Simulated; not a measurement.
# Angle-resolved view of monolayer T-PtS2, part 2 of 2

How far below the vacuum do the levels of monolayer T-PtS2 lie, and where along the normal do they sit? Spin–orbit coupling is left out of the bands unless a step names it.

DFT, PBEsol, plane-wave PAW, default files, scalar-relativistic.

So far, gap on the k-mesh (eV): step 2 (the crystal that the slab is cut from) 0.778.

## (3) Layer-resolved bands, DOS and potential (continued)

Regions along c: top from 10.3 to 13.8 Å, middle from 7.2 to 10.0 Å.

States with weight above 0.08 nearest the zero at K of the zone, within the window kept, -6.6 to 6.9 eV (levels that the program groups as degenerate share a row):

```tsv
E (eV)	weight, total	weight, top	weight, middle
-5.59	1.00	0.05	0.81
-5.39	2.00	0.07	1.72
-3.55	2.00	0.22	1.42
-2.62	1.00	0.01	0.96
-2.35	1.00	0.10	0.64
-0.76	2.00	0.20	1.51
2.17	2.00	0.22	1.38
```

States with weight above 0.08 nearest the zero at Γ of the zone, within the window kept, -6.6 to 6.9 eV (levels that the program groups as degenerate share a row):

```tsv
E (eV)	weight, total	weight, top	weight, middle
-5.83	2.00	0.02	1.89
-5.37	1.00	0.14	0.63
-3.03	2.00	0.01	1.96
-0.79	1.00	0.13	0.68
-0.72	1.00	0.21	0.52
-0.31	2.00	0.14	1.41
3.31	2.00	0.18	1.34
5.48	1.00	0.31	0.19
5.69	1.00	0.18	0.53
6.30	1.00	0.29	0.16
```

States with weight above 0.08 nearest the zero at M of the zone, within the window kept, -6.6 to 6.9 eV (levels that the program groups as degenerate share a row):

```tsv
E (eV)	weight, total	weight, top	weight, middle
-5.19	1.00	0.02	0.91
-4.18	1.00	0.09	0.75
-3.95	1.00	0.11	0.64
-2.31	1.00	0.00	0.99
-2.23	1.00	0.03	0.93
-2.15	1.00	0.06	0.77
-1.75	1.00	0.09	0.78
-1.43	1.00	0.20	0.47
2.89	1.00	0.10	0.77
3.08	1.00	0.09	0.67
```

The largest force component on a free atom is 0.042 eV/Å, a little over the usual target of 0.03 eV/Å.

## (4) Other settings: hamiltonian.hubbard

This step: DFT, PBEsol, plane-wave PAW, default files, scalar-relativistic; changed: hamiltonian.hubbard = {"sites": [{"species": "Pt", "l": "d", "u_eff": 3.0}], "double_counting": "amf"}.

Some settings are changed to see whether the read-outs move.

The input, input.yaml:

```yaml
crystal:
  lattice:
    - [3.5432000002, 0.0, 0.0]
    - [-1.7716000001, 3.0685012108, 0.0]
    - [0.0, 0.0, 17.2876152]
  atoms:
    - { symbol: S, position: [0.3333333333, 0.6666666667, 0.5699477986] }
    - { symbol: Pt, position: [0.0, 0.0, 0.5] }
    - { symbol: S, position: [0.6666666667, 0.3333333333, 0.4300522014] }
kpoints:
  mp_grid: { grid: [12, 12, 1] }
scf:
  occupations: { method: fermi_dirac, width: 0.02 }
  n_extra_bands: 8
hamiltonian:
  xc: pbesol
  pseudopotentials: { kind: paw }
  hubbard: { sites: [{ species: Pt, l: d, u_eff: 3.0 }], double_counting: amf }
output:
  forces: true
  write_potential: true
  volumetric_format: []
  dos:
    projected: true
    de: 0.05
    e_range: [-30, 12]
    method: { smearing: { sigma: 0.12, scheme: gaussian } }
```

Started as:

```console
$ dft run input.yaml --threads 2 --pin off --max-ram 4096MiB --backend cpu --events-out ev --progress --plain --runs-dir out
```

Run time: 2 s. Hardware: 2 threads of AMD EPYC 9R45, shared host; peak memory 0.51 GiB; 3.1 s of CPU time.

This step gave:

| Quantity | Value |
| --- | --- |
| free energy | -14155.1684 eV |
| Fermi energy | -0.6658 eV |
| gap on the k-mesh | 1.951 eV |
| share of occupied states in no projected shell | 0.0108 of the occupied states in the window |
| ionisation potential, upper face | 6.451 eV |
| upper vacuum level less the lowest empty level (Kohn–Sham affinity) | 4.500 eV |
| ionisation potential, lower face | 6.451 eV |

The DOS has structure finer than the step of the table below, so its rows give means over 1 eV, whole bins alone (the curve runs from -15.9 to 8.05 eV). Peaks (eV: height): total -12.0: 6.05, -5.0: 4.52, -3.6: 4.91, -0.1: 4.89; S 3p -1.3: 2.28, -0.1: 4.17, 2.3: 2.01, 2.9: 2.70; Pt 5d -5.6: 2.28, -5.0: 2.56, -3.6: 3.35, -2.6: 2.94; S 3s -12.0: 5.21; Pt 6s 5.8: 0.510, 6.4: 0.463, 6.9: 0.697, 7.4: 0.295.

* holds the states left over by the projection beside any projected weight of its own. The DOS by E, zero at the valence-band maximum; means over each step; values in states/eV/cell:

```tsv
E (eV)	total	S 3p	Pt 5d	S 3s	Pt 6s	Pt 6p*
-15	5.3e-5	0	0	2.9e-5	2.1e-5	0
-14	0.428	0.0220	0.00525	0.256	0.143	6.6e-4
-13	0.894	0.0484	0.0389	0.650	0.152	0.00304
-12	2.68	0.0400	0.303	2.29	0.0330	0.0109
-11	0.00124	7.9e-6	3.9e-5	0.00118	0	1.0e-5
-10	0	0	0	0	0	0
-9	0	0	0	0	0	0
-8	0	0	0	0	0	0
-7	0.213	0.101	0.0750	0.00661	0.0280	0.00260
-6	1.99	0.858	0.936	0.0554	0.116	0.0260
-5	3.34	1.37	1.74	0.100	0.0923	0.0374
-4	3.50	1.21	2.08	0.106	0.0643	0.0460
-3	2.07	0.450	1.48	0.0561	0.0586	0.0225
-2	2.09	1.03	0.842	0.104	0.0756	0.0403
-1	2.80	1.94	0.732	0.0495	0.0126	0.0600
0	1.99	1.66	0.293	0.00592	8.3e-4	0.0327
1	0	0	0	0	0	0
2	1.51	0.859	0.511	0.0618	0.00123	0.0759
3	2.47	1.52	0.792	0.0746	0.00316	0.0813
4	0.0173	0.0118	0.00516	0	0	3.0e-4
5	0.0561	0.0120	0.00131	0.00199	0.0171	0.0237
6	1.50	0.218	0.0174	0.0409	0.306	0.922
7	2.66	0.224	0.0142	0.0485	0.344	2.03
```

Maxima picked by a test of local sharpness, so broad peaks and shoulders can be missing; peaks within 0.45 eV of a curve's cut are left out. Valence peaks, by row:

```tsv
photon energy (eV)	binding energy (eV)	height (% of the maximum within 13 eV)	main shell	its share (%)
40.8	12.07	16.98	Pt 5d	50.28
40.8	5.123	83.71	Pt 5d	96.98
40.8	3.673	100	Pt 5d	97.53
40.8	2.573	84.96	Pt 5d	97.86
40.8	1.223	42.47	Pt 5d	92.19
150	12.07	53.02	S 3s	93.12
150	5.073	66.93	S 3p	64.48
150	3.773	67.06	S 3p	57.91
150	2.373	55.85	S 3p	60.28
150	1.173	76.5	S 3p	84
150	0.2733	100	S 3p	92.08
1487	12.07	42.98	S 3s	80.09
1487	5.123	85.06	Pt 5d	89.3
1487	3.673	100	Pt 5d	91.26
1487	2.573	84.85	Pt 5d	91.69
1487	1.223	47.68	Pt 5d	76.83
5415	12.07	41.43	S 3s	77.68
5415	5.123	84.28	Pt 5d	93.98
5415	3.673	100	Pt 5d	95.15
5415	2.573	86.22	Pt 5d	94.08
5415	1.273	42.56	Pt 5d	89.72
```

Spectra as before, but with a recipe of its own (widths, and in some runs the light), which changes peak heights and what is resolved: Gaussian 0.35 eV, Lorentzian 0.2 eV plus 0.08 times the binding energy, linear light, analyser at 0°, emission 0° from the normal, Fermi edge at 77 K; some photon energies differ too.

The two runs compared:

```tsv
quantity	this run	base run	difference
ionisation potential, upper face (eV)	6.4513	6.3439	0.107
upper vacuum level less the lowest empty level (Kohn–Sham affinity) (eV)	4.5002	4.5724	-0.0722
gap on the k-mesh (eV)	1.9511	1.7715	0.180
```

The two runs differ clearly in the gap on the k-mesh: 1.95 eV against 1.77 eV.

The ionisation potential, upper vacuum level less the lowest empty level (Kohn–Sham affinity) and gap on the k-mesh move by 0.18 eV at most against the base run.

## (5) Outcome

* ionisation potential: 6.34 eV
* electron affinity (Kohn–Sham): 4.57 eV

**Reading.** The valence top of monolayer T-PtS2 lies 6.34 eV below the vacuum and the lowest empty level 4.57 eV. The gap on the path is indirect, from a point between K and Γ to a point between Γ and M. The scalar-relativistic gap is 0.99 eV wider than in the crystal as given, the usual direction, since the bands that disperse along the stacking narrow in few sheets; relaxation of the sheet may add to it. At 1486.7 eV the valence spectrum has its highest listed peaks within 13 eV at 0.5 eV (Pt 5d), 1.1 eV (Pt 5d), 2.2 eV (Pt 5d), 3.7 eV (Pt 5d) and 5.4 eV (Pt 5d). The shell named is the one with most of the intensity, cross sections included, not always the one with most states there. The in-plane lattice is the parent's, not this functional's own, and band edges are sensitive to such strain. Spin–orbit coupling is left out, which matters for the heavy atoms here. The affinity uses the Kohn–Sham gap, which is too small, so the true affinity is lower and the true ionisation potential usually higher.

[Logs are printed without paths, hosts, clocks, repeated set-up lines and the standing remarks that a program may print on its own settings, such as how far it seeks lower states.]

[Hosts, paths, dates, database ids (printed as entryN), source tags and the programs' standing remarks are cut or masked in the printed files.]

[Maps of the electrostatic potential energy from the program leave out the sawtooth potential of an applied field or a dipole correction, so their vacuum need not be flat; work functions include it.]
